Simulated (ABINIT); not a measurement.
Two runs on LiGeN (P6_3mc).

```xyz
6
Lattice="3.0124 0.0000 0.0000 -1.5062 2.6088 0.0000 0.0000 0.0000 9.4195" Properties=species:S:1:pos:R:3 pbc="T T T"
Li    1.5062    0.8696    7.0024
Li    0.0000    1.7392    2.2926
Ge    0.0000    0.0000    4.6911
Ge    0.0000    0.0000    9.4008
N     0.0000    1.7392    5.6820
N     1.5062    0.8696    0.9723
```

The cell and positions are those that the Materials Project relaxed with its own functionals (PBE, PBE+U or r2SCAN), kept fixed.

The first (ABINIT, G0W0 on PBE, norm-conserving files, 3×3×1 mesh, 79 bands, screening to 106.1 eV, Godby-Needs plasmon pole) moved the gap on the mesh from 2.63 eV to 3.19 eV.

Question: What gap does the second give (ABINIT, evGW on PBE, norm-conserving files, 3×3×1 mesh, 79 bands, screening to 106.1 eV, Godby-Needs plasmon pole, carried to self-consistency)?

3.38 eV, that is +0.19 eV from the first. Updating W too weakens the screening and widens the gap further.

A denser mesh or path gives a starting gap of 1.46 eV: the GW mesh misses a band edge, so its gaps are not the fundamental one.

The 3×3×1 mesh is coarse for this cell, which bears on the long-range parts of exchange and screening.

Wall times in the study that this comes from, which may hold more runs than are used here (ABINIT, PBE, LiGeN, 6 atoms, cutoff 56 Ha), on shared hosts:

| run | k-mesh | bands | screening cutoff | frequencies | hardware | runs | wall time |
| --- | --- | --- | --- | --- | --- | --- | --- |
| SCF | 6×6×2 | – | – | – | 4 MPI ranks of Arm Neoverse V1 | 1 | 72 s |
| states at fixed density | 3×3×1 | 85 | – | – | 3 MPI ranks of Arm Neoverse V1 | 1 | 26 s |
| screening | 3×3×1 | 79 | 3.9 Ha | plasmon pole | 4 MPI ranks of Arm Neoverse V1 | 1 | 16 s |
| G0W0 self-energy | 3×3×1 | 79 | 3.9 Ha | plasmon pole | 4 MPI ranks of Arm Neoverse V1 | 1 | 9.3 s |
| screening, one cycle | 3×3×1 | 79 | 3.9 Ha | plasmon pole | 4 MPI ranks of Arm Neoverse V1 | 4 | 8.3 to 13 s each |
| evGW self-energy, one cycle | 3×3×1 | 79 | 3.9 Ha | plasmon pole | 4 MPI ranks of Arm Neoverse V1 | 2 | 16 s each |

Each time is that of one step. Some steps read the files of earlier runs, which need not all be listed here.

[Paths, hosts, dates, memory and timing lines, banners, echoed tables and standing remarks are left out of the program output.]

[Logs are printed without paths, hosts, clocks, repeated set-up lines and the standing remarks that a program may print on its own settings, such as how far it seeks lower states.]

[Runs of the session that timed out or met a known fault of the program may be left out.]

[Hosts, paths, dates, database ids (printed as entryN), source tags and the programs' standing remarks are cut or masked in the printed files.]

[G0W0 gaps are taken among the corrected bands and points alone; a level outside them can change the order at an edge.]

[Where the unnamed code stands beside ABINIT at settings called matched, ABINIT's density can come from a denser mesh and the files from another edition; pairs whose starting gaps differed by over 0.03 eV were left out, so agreement reads better than it is.]
